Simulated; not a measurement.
**Magnetic state of WO2 from several starts**

Aim: find out whether WO2 carries moments, and which collinear order costs least.

Main program and level: unnamed code; LDA with U = 0.9 eV on W d; plane-wave spin-polarised DFT, collinear, default PAW files, self-consistent single point.

Report form: the programs' logs are mostly left out.

In doubt: couplings from runs with rigid moments are approximate, which bears on exchange couplings and what follows from them.

### Step 1. Starting point

It takes space group P2_1/c (No. 14, monoclinic). Conventional cell: a = 3.213 Å, b = 4.837 Å, c = 5.760 Å, α = 90.00°, β = 123.48°, γ = 90.00°. Nearest to W lie 6 O at 2.04 to 2.13 Å. Nearest to O lie 3 W at 2.04 to 2.13 Å. Farther neighbours and most contacts between anions are not listed.

### Step 2. Order 1, typed as ferro ++

The first start has every moment pointing the same way.

The input, input.yaml:

```yaml
crystal:
  lattice:
    - [3.2125574343, 0.0, 0.0]
    - [0.0, 4.837014, 0.0]
    - [-3.1778773065, 0.0, 4.8044465663]
  atoms:
    - { symbol: W, position: [0.0, 0.5, 0.0], spin: 1.0 }
    - { symbol: W, position: [0.0, 0.0, 0.5], spin: 1.0 }
    - { symbol: O, position: [0.707661, 0.697736, 0.2040495] }
    - { symbol: O, position: [0.292339, 0.197736, 0.2959505] }
    - { symbol: O, position: [0.292339, 0.302264, 0.7959505] }
    - { symbol: O, position: [0.707661, 0.802264, 0.7040495] }
magnetization:
  spin_polarized: true
kpoints:
  mp_grid: { grid: [12, 6, 6] }
hamiltonian:
  xc: lda
  hubbard:
    sites: [{ species: W, l: d, u_eff: 0.9 }]
    projectors: ortho-atomic
scf:
  occupations: { method: fermi_dirac, width: 0.1 }
checkpoint:
  write: ground.run
  compress: false
  write_wavefunctions: false
  write_every: 100000
```

Started as:

```console
> dft run input.yaml --threads 4 --pin off --max-ram 8192MiB --backend cpu --events-out ev --progress --plain --runs-dir out
```

It took 1.8 min on 4 threads of Arm Neoverse V1, shared host; peak memory 2.3 GiB; 6.7 min of CPU time.

Site moment by atom:

```tsv
atom	site moment (μB)
W1	0.396
W2	0.396
O3	0.010
O4	0.010
O5	0.010
O6	0.010
```

The run ends ferromagnetic, with moments up to 0.396 μB.

### Step 3. Run 2 (antiferro q=(1/2,0,0) +−+−)

Wavevectors q are in fractions of the reciprocal vectors of the first cell as typed.

Opposed moments come next; the k mesh has the same density, so that energies compare.

To compare like with like, the orbital state of the lowest run so far is carried over.

This order needs a doubled cell of 12 atoms.

The input, input.yaml:

```yaml
crystal:
  lattice:
    - [6.4251148686, 0.0, 0.0]
    - [0.0, 4.837014, 0.0]
    - [-3.1778773065, 0.0, 4.8044465663]
  atoms:
    - { symbol: W, position: [0.0, 0.5, 0.0], spin: 1.0 }
    - { symbol: W, position: [0.5, 0.5, 0.0], spin: -1.0 }
    - { symbol: W, position: [0.0, 0.0, 0.5], spin: 1.0 }
    - { symbol: W, position: [0.5, 0.0, 0.5], spin: -1.0 }
    - { symbol: O, position: [0.3538305, 0.697736, 0.2040495] }
    - { symbol: O, position: [0.8538305, 0.697736, 0.2040495] }
    - { symbol: O, position: [0.1461695, 0.197736, 0.2959505] }
    - { symbol: O, position: [0.6461695, 0.197736, 0.2959505] }
    - { symbol: O, position: [0.1461695, 0.302264, 0.7959505] }
    - { symbol: O, position: [0.6461695, 0.302264, 0.7959505] }
    - { symbol: O, position: [0.3538305, 0.802264, 0.7040495] }
    - { symbol: O, position: [0.8538305, 0.802264, 0.7040495] }
magnetization:
  spin_polarized: true
kpoints:
  mp_grid: { grid: [6, 6, 6] }
hamiltonian:
  xc: lda
  hubbard:
    occupation_matrices:
      a0_more:
        matrix:
          - [0.4952, -0.0095, -0.0621, -0.0034, -0.0071]
          - [-0.0095, 0.4943, 0.0021, -0.0014, 0.1617]
          - [-0.0621, 0.0021, 0.453, 0.1134, -0.0008]
          - [-0.0034, -0.0014, 0.1134, 0.4954, -0.0074]
          - [-0.0071, 0.1617, -0.0008, -0.0074, 0.5025]
      a0_less:
        matrix:
          - [0.3703, -0.0004, -0.0234, 0.0031, 0.0018]
          - [-0.0004, 0.2936, 0.0, 0.0013, -0.0123]
          - [-0.0234, 0.0, 0.3722, 0.0378, 0.0003]
          - [0.0031, 0.0013, 0.0378, 0.3586, -0.0021]
          - [0.0018, -0.0123, 0.0003, -0.0021, 0.2936]
      a1_more:
        matrix:
          - [0.4952, -0.0095, 0.0621, -0.0034, 0.0071]
          - [-0.0095, 0.4943, -0.0021, -0.0014, -0.1617]
          - [0.0621, -0.0021, 0.453, -0.1134, -0.0008]
          - [-0.0034, -0.0014, -0.1134, 0.4954, 0.0074]
          - [0.0071, -0.1617, -0.0008, 0.0074, 0.5025]
      a1_less:
        matrix:
          - [0.3703, -0.0004, 0.0234, 0.0031, -0.0018]
          - [-0.0004, 0.2936, 0.0, 0.0013, 0.0123]
          - [0.0234, 0.0, 0.3722, -0.0378, 0.0003]
          - [0.0031, 0.0013, -0.0378, 0.3586, 0.0021]
          - [-0.0018, 0.0123, 0.0003, 0.0021, 0.2936]
    sites:
      - { site: 0, l: d, u_eff: 0.9, starting_ns: [{ spin: up, occupation_matrix: a0_more }, { spin: down, occupation_matrix: a0_less }] }
      - { site: 1, l: d, u_eff: 0.9, starting_ns: [{ spin: up, occupation_matrix: a0_less }, { spin: down, occupation_matrix: a0_more }] }
      - { site: 2, l: d, u_eff: 0.9, starting_ns: [{ spin: up, occupation_matrix: a1_more }, { spin: down, occupation_matrix: a1_less }] }
      - { site: 3, l: d, u_eff: 0.9, starting_ns: [{ spin: up, occupation_matrix: a1_less }, { spin: down, occupation_matrix: a1_more }] }
    projectors: ortho-atomic
scf:
  occupations: { method: fermi_dirac, width: 0.1 }
  lower_state_search: "off"
checkpoint:
  write: ground.run
  compress: false
  write_wavefunctions: false
  write_every: 100000
```

Elapsed: 64 s, on 4 threads; peak memory 1.5 GiB; 4.1 min of CPU time.

Site moment by atom:

```tsv
atom	site moment (μB)
W1	0.703
W2	-0.703
W3	0.703
W4	-0.703
O5	0.003
O6	-0.003
O7	-0.003
O8	0.003
O9	-0.003
O10	0.003
O11	0.003
O12	-0.003
```

The run ends antiferromagnetic, with moments up to 0.703 μB, 31.9 meV an atom below the first run in free energy.

### Step 4. Run 3 (antiferro q=(0,1/2,0) +−+−)

A self-consistent run from these starting moments shows which magnetic state they lead to.

To compare like with like, the orbital state of the lowest run so far is carried over.

This order needs a doubled cell of 12 atoms.

This run holds the same structure in another cell (a 6.425 → 3.213 Å, b 4.837 → 9.674 Å).

The input, input.yaml:

```yaml
crystal:
  lattice:
    - [3.2125574343, 0.0, 0.0]
    - [0.0, 9.674028, 0.0]
    - [-3.1778773065, 0.0, 4.8044465663]
  atoms:
    - { symbol: W, position: [0.0, 0.25, 0.0], spin: 1.0 }
    - { symbol: W, position: [0.0, 0.75, 0.0], spin: -1.0 }
    - { symbol: W, position: [0.0, 0.0, 0.5], spin: 1.0 }
    - { symbol: W, position: [0.0, 0.5, 0.5], spin: -1.0 }
    - { symbol: O, position: [0.707661, 0.348868, 0.2040495] }
    - { symbol: O, position: [0.707661, 0.848868, 0.2040495] }
    - { symbol: O, position: [0.292339, 0.098868, 0.2959505] }
    - { symbol: O, position: [0.292339, 0.598868, 0.2959505] }
    - { symbol: O, position: [0.292339, 0.151132, 0.7959505] }
    - { symbol: O, position: [0.292339, 0.651132, 0.7959505] }
    - { symbol: O, position: [0.707661, 0.401132, 0.7040495] }
    - { symbol: O, position: [0.707661, 0.901132, 0.7040495] }
magnetization:
  spin_polarized: true
kpoints:
  mp_grid: { grid: [12, 3, 6] }
hamiltonian:
  xc: lda
  hubbard:
    occupation_matrices:
      a0_more:
        matrix:
          - [0.5725, -0.0104, -0.1278, -0.0794, -0.0068]
          - [-0.0104, 0.486, 0.0019, 0.0048, 0.1587]
          - [-0.1278, 0.0019, 0.5298, 0.2219, 0.0033]
          - [-0.0794, 0.0048, 0.2219, 0.6478, -0.0084]
          - [-0.0068, 0.1587, 0.0033, -0.0084, 0.4925]
      a0_less:
        matrix:
          - [0.2892, -0.0076, 0.0272, 0.0393, -0.0097]
          - [-0.0076, 0.2708, -0.0012, -0.0012, -0.0364]
          - [0.0272, -0.0012, 0.3035, -0.0476, -0.005]
          - [0.0393, -0.0012, -0.0476, 0.2445, -0.0039]
          - [-0.0097, -0.0364, -0.005, -0.0039, 0.27]
      a1_more:
        matrix:
          - [0.5725, -0.0104, 0.1278, -0.0794, 0.0068]
          - [-0.0104, 0.486, -0.0019, 0.0048, -0.1587]
          - [0.1278, -0.0019, 0.5298, -0.2219, 0.0033]
          - [-0.0794, 0.0048, -0.2219, 0.6478, 0.0084]
          - [0.0068, -0.1587, 0.0033, 0.0084, 0.4925]
      a1_less:
        matrix:
          - [0.2892, -0.0076, -0.0272, 0.0393, 0.0097]
          - [-0.0076, 0.2708, 0.0012, -0.0012, 0.0364]
          - [-0.0272, 0.0012, 0.3035, 0.0476, -0.005]
          - [0.0393, -0.0012, 0.0476, 0.2445, 0.0039]
          - [0.0097, 0.0364, -0.005, 0.0039, 0.27]
    sites:
      - { site: 0, l: d, u_eff: 0.9, starting_ns: [{ spin: up, occupation_matrix: a0_more }, { spin: down, occupation_matrix: a0_less }] }
      - { site: 1, l: d, u_eff: 0.9, starting_ns: [{ spin: up, occupation_matrix: a0_less }, { spin: down, occupation_matrix: a0_more }] }
      - { site: 2, l: d, u_eff: 0.9, starting_ns: [{ spin: up, occupation_matrix: a1_more }, { spin: down, occupation_matrix: a1_less }] }
      - { site: 3, l: d, u_eff: 0.9, starting_ns: [{ spin: up, occupation_matrix: a1_less }, { spin: down, occupation_matrix: a1_more }] }
    projectors: ortho-atomic
scf:
  occupations: { method: fermi_dirac, width: 0.1 }
  lower_state_search: "off"
checkpoint:
  write: ground.run
  compress: false
  write_wavefunctions: false
  write_every: 100000
```

The job ended after 43 s (4 threads; peak memory 1.3 GiB; 2.7 min of CPU time).

Site moment by atom:

```tsv
atom	site moment (μB)
W1	0.450
W2	-0.450
W3	0.450
W4	-0.450
O5	0.004
O6	-0.004
O7	-0.006
O8	0.006
O9	-0.006
O10	0.006
O11	-0.004
O12	0.004
```

The program warns that the typed orbital occupations were not kept in this run.

The run ends antiferromagnetic, with moments up to 0.450 μB, 2.65 meV an atom below the first run in free energy.

### Step 5. Start 4: antiferro q=(1/2,0,1/2) +−+−

To compare like with like, the orbital state of the lowest run so far is carried over.

The cell is doubled to 12 atoms to hold this order.

This run holds the same structure in another cell (a 3.213 → 6.425 Å, b 9.674 → 4.837 Å, c 5.760 → 4.805 Å, β 123.5 → 89.6°).

input.yaml, the sections that differ from step 4:

```yaml
crystal:
  lattice:
    - [6.4251148686, 0.0, 0.0]
    - [0.0, 4.837014, 0.0]
    - [0.0346801278, 0.0, 4.8044465663]
  atoms:
    - { symbol: W, position: [0.0, 0.5, 0.0], spin: 1.0 }
    - { symbol: W, position: [0.5, 0.5, 0.0], spin: -1.0 }
    - { symbol: W, position: [0.75, 0.0, 0.5], spin: 1.0 }
    - { symbol: W, position: [0.25, 0.0, 0.5], spin: -1.0 }
    - { symbol: O, position: [0.25180575, 0.697736, 0.2040495] }
    - { symbol: O, position: [0.75180575, 0.697736, 0.2040495] }
    - { symbol: O, position: [0.99819425, 0.197736, 0.2959505] }
    - { symbol: O, position: [0.49819425, 0.197736, 0.2959505] }
    - { symbol: O, position: [0.74819425, 0.302264, 0.7959505] }
    - { symbol: O, position: [0.24819425, 0.302264, 0.7959505] }
    - { symbol: O, position: [0.00180575, 0.802264, 0.7040495] }
    - { symbol: O, position: [0.50180575, 0.802264, 0.7040495] }
kpoints:
  mp_grid: { grid: [5, 6, 6] }
# magnetization, hamiltonian, scf, checkpoint: as in step 4
```

It took 61 s on 4 threads; peak memory 1.3 GiB; 3.8 min of CPU time.

The run ends antiferromagnetic, with moments up to 0.695 μB, 29.4 meV an atom below the first run in free energy.

### Step 6. Order 5, typed as antiferro q=(1/2,0,0) +−−+

To compare like with like, the orbital state of the lowest run so far is carried over.

This order needs a doubled cell of 12 atoms.

input.yaml, as its differences from that of step 5:

```diff
@@ -4,3 +4,3 @@
     - [0.0, 4.837014, 0.0]
-    - [0.0346801278, 0.0, 4.8044465663]
+    - [-3.1778773065, 0.0, 4.8044465663]
   atoms:
@@ -8,12 +8,12 @@
     - { symbol: W, position: [0.5, 0.5, 0.0], spin: -1.0 }
-    - { symbol: W, position: [0.75, 0.0, 0.5], spin: 1.0 }
-    - { symbol: W, position: [0.25, 0.0, 0.5], spin: -1.0 }
-    - { symbol: O, position: [0.25180575, 0.697736, 0.2040495] }
-    - { symbol: O, position: [0.75180575, 0.697736, 0.2040495] }
-    - { symbol: O, position: [0.99819425, 0.197736, 0.2959505] }
-    - { symbol: O, position: [0.49819425, 0.197736, 0.2959505] }
-    - { symbol: O, position: [0.74819425, 0.302264, 0.7959505] }
-    - { symbol: O, position: [0.24819425, 0.302264, 0.7959505] }
-    - { symbol: O, position: [0.00180575, 0.802264, 0.7040495] }
-    - { symbol: O, position: [0.50180575, 0.802264, 0.7040495] }
+    - { symbol: W, position: [0.0, 0.0, 0.5], spin: -1.0 }
+    - { symbol: W, position: [0.5, 0.0, 0.5], spin: 1.0 }
+    - { symbol: O, position: [0.3538305, 0.697736, 0.2040495] }
+    - { symbol: O, position: [0.8538305, 0.697736, 0.2040495] }
+    - { symbol: O, position: [0.1461695, 0.197736, 0.2959505] }
+    - { symbol: O, position: [0.6461695, 0.197736, 0.2959505] }
+    - { symbol: O, position: [0.1461695, 0.302264, 0.7959505] }
+    - { symbol: O, position: [0.6461695, 0.302264, 0.7959505] }
+    - { symbol: O, position: [0.3538305, 0.802264, 0.7040495] }
+    - { symbol: O, position: [0.8538305, 0.802264, 0.7040495] }
 magnetization:
@@ -21,3 +21,3 @@
 kpoints:
-  mp_grid: { grid: [5, 6, 6] }
+  mp_grid: { grid: [6, 6, 6] }
 hamiltonian:
@@ -57,4 +57,4 @@
       - { site: 1, l: d, u_eff: 0.9, starting_ns: [{ spin: up, occupation_matrix: a0_less }, { spin: down, occupation_matrix: a0_more }] }
-      - { site: 2, l: d, u_eff: 0.9, starting_ns: [{ spin: up, occupation_matrix: a1_more }, { spin: down, occupation_matrix: a1_less }] }
-      - { site: 3, l: d, u_eff: 0.9, starting_ns: [{ spin: up, occupation_matrix: a1_less }, { spin: down, occupation_matrix: a1_more }] }
+      - { site: 2, l: d, u_eff: 0.9, starting_ns: [{ spin: up, occupation_matrix: a1_less }, { spin: down, occupation_matrix: a1_more }] }
+      - { site: 3, l: d, u_eff: 0.9, starting_ns: [{ spin: up, occupation_matrix: a1_more }, { spin: down, occupation_matrix: a1_less }] }
     projectors: ortho-atomic
```

Wall time 42 s (4 threads); peak memory 1.5 GiB.

The run ends antiferromagnetic, with moments up to 0.692 μB, 31.1 meV an atom below the first run in free energy.

### Step 7. Run 6 (ferro ++)

An open shell under U can end in several orbital states, so this order is run again from the occupation matrices of the lowest run so far.

The input, input.yaml:

```yaml
crystal:
  lattice:
    - [3.2125574343, 0.0, 0.0]
    - [0.0, 4.837014, 0.0]
    - [-3.1778773065, 0.0, 4.8044465663]
  atoms:
    - { symbol: W, position: [0.0, 0.5, 0.0], spin: 1.0 }
    - { symbol: W, position: [0.0, 0.0, 0.5], spin: 1.0 }
    - { symbol: O, position: [0.707661, 0.697736, 0.2040495] }
    - { symbol: O, position: [0.292339, 0.197736, 0.2959505] }
    - { symbol: O, position: [0.292339, 0.302264, 0.7959505] }
    - { symbol: O, position: [0.707661, 0.802264, 0.7040495] }
magnetization:
  spin_polarized: true
kpoints:
  mp_grid: { grid: [12, 6, 6] }
hamiltonian:
  xc: lda
  hubbard:
    occupation_matrices:
      a0_more:
        matrix:
          - [0.5725, -0.0104, -0.1278, -0.0794, -0.0068]
          - [-0.0104, 0.486, 0.0019, 0.0048, 0.1587]
          - [-0.1278, 0.0019, 0.5298, 0.2219, 0.0033]
          - [-0.0794, 0.0048, 0.2219, 0.6478, -0.0084]
          - [-0.0068, 0.1587, 0.0033, -0.0084, 0.4925]
      a0_less:
        matrix:
          - [0.2892, -0.0076, 0.0272, 0.0393, -0.0097]
          - [-0.0076, 0.2708, -0.0012, -0.0012, -0.0364]
          - [0.0272, -0.0012, 0.3035, -0.0476, -0.005]
          - [0.0393, -0.0012, -0.0476, 0.2445, -0.0039]
          - [-0.0097, -0.0364, -0.005, -0.0039, 0.27]
      a1_more:
        matrix:
          - [0.5725, -0.0104, 0.1278, -0.0794, 0.0068]
          - [-0.0104, 0.486, -0.0019, 0.0048, -0.1587]
          - [0.1278, -0.0019, 0.5298, -0.2219, 0.0033]
          - [-0.0794, 0.0048, -0.2219, 0.6478, 0.0084]
          - [0.0068, -0.1587, 0.0033, 0.0084, 0.4925]
      a1_less:
        matrix:
          - [0.2892, -0.0076, -0.0272, 0.0393, 0.0097]
          - [-0.0076, 0.2708, 0.0012, -0.0012, 0.0364]
          - [-0.0272, 0.0012, 0.3035, 0.0476, -0.005]
          - [0.0393, -0.0012, 0.0476, 0.2445, 0.0039]
          - [0.0097, 0.0364, -0.005, 0.0039, 0.27]
    sites:
      - { site: 0, l: d, u_eff: 0.9, starting_ns: [{ spin: up, occupation_matrix: a0_more }, { spin: down, occupation_matrix: a0_less }] }
      - { site: 1, l: d, u_eff: 0.9, starting_ns: [{ spin: up, occupation_matrix: a1_more }, { spin: down, occupation_matrix: a1_less }] }
    projectors: ortho-atomic
scf:
  occupations: { method: fermi_dirac, width: 0.1 }
  lower_state_search: "off"
checkpoint:
  write: ground.run
  compress: false
  write_wavefunctions: false
  write_every: 100000
```

Run time: 31 s. Hardware: 4 threads; peak memory 0.85 GiB.

The program warns that the typed orbital occupations were not kept in this run.

The run ends ferromagnetic, with moments up to 0.396 μB.

It ends on the same state as the earlier run of this order.

### Step 8. Ranking

Lowest of the starts tried; no proof of the ground state. Ranking, by row:

```tsv
typed order	final state	order kept	energy over the lowest (meV an atom)	energy (meV a magnetic atom)	largest moment (μB)	net moment (μB a cell)	atoms
antiferro q=(1/2,0,0) +-+-	antiferromagnetic	yes	0	0	0.703	0	12
antiferro q=(1/2,0,0) +--+	antiferromagnetic	yes	0.766	2.298	0.692	0	12
antiferro q=(1/2,0,1/2) +-+-	antiferromagnetic	yes	2.49	7.469	0.695	0	12
antiferro q=(0,1/2,0) +-+-	antiferromagnetic	yes	29.24	87.73	0.45	0	12
ferro ++	ferromagnetic	yes	31.89	95.67	0.396	1.572	6
```

### Step 9. Do the couplings give these energies?

Couplings from a run on the lowest state (rigid moments), for some of the shells:

```tsv
pair	distance (Å)	mean J (meV)	range within the shell (meV)
W–W	3.21	-15.6	0
W–W	3.76	3.87	0
W–W	3.78	2.86	0
W–W	4.80	0.106	0
W–W	4.84	0.0317	0
W–W	5.76	-0.0464	0
W–W	5.80	-0.432	0.18
W–W	5.89	-0.143	0
W–W	6.82	-1.70	2.7
```

With E = −Σ J e·e over ordered pairs, summed pair by pair out to 9.34 Å, the orders cost (meV a magnetic atom):

```tsv
typed order	self-consistent	from the couplings
antiferro q=(1/2,0,0) +-+-	0.0	0.0
antiferro q=(1/2,0,0) +--+	2.3	6.0
antiferro q=(1/2,0,1/2) +-+-	7.5	8.6
antiferro q=(0,1/2,0) +-+-	87.7	59.6
ferro ++	95.7	61.0
```

### Step 10. Outcome

```
lowest state found                : antiferromagnetic (typed antiferro q=(1/2,0,0) +−+−)
largest site moment in that state : 0.703 μB
net moment a cell in that state   : 0 μB
next state                        : antiferromagnetic, 2.30 meV a magnetic atom higher
```

In words: Of the runs that finished, the antiferromagnetic state from the start «antiferro q=(1/2,0,0) +−+−» lies lowest, with moments up to 0.703 μB, 2.3 meV a magnetic atom below the next, another antiferromagnetic state. Some runs did not keep the orbital occupations they were started from; how far that moves their energies was not tested. The couplings rank the orders as the self-consistent runs do; the largest miss is 34.7 meV, on an order at 95.7 meV.

What this leaves open: The k meshes of the cells are not all equivalent, which blurs small differences. Only free energies at a smearing of 0.1 eV are compared; with states at the Fermi level the differences shift at zero width. Only the starts of this study were tried; further patterns, canted and longer-period orders are not in the ranking. The cell is a computed entry of a database, at its computed volume; whether it is the phase that this substance takes at low temperature was not checked, so the results belong to this structure alone. The self-consistent state leaves out spin–orbit coupling, though moments sit on 4d or 5d atoms. The program's own search for lower states was off in the run that this rests on.

[Logs and program files are shortened in this print: banners, set-up blocks, solver, clock and traceback lines can be left out without a mark of their own.]

[Logs are printed without paths, hosts, clocks, repeated set-up lines and the standing remarks that a program may print on its own settings, such as how far it seeks lower states.]

[Hosts, paths, dates, database ids (printed as entryN), source tags and the programs' standing remarks are cut or masked in the printed files.]

[Where a cell is said to come from a database of computed structures, the database is the Materials Project.]
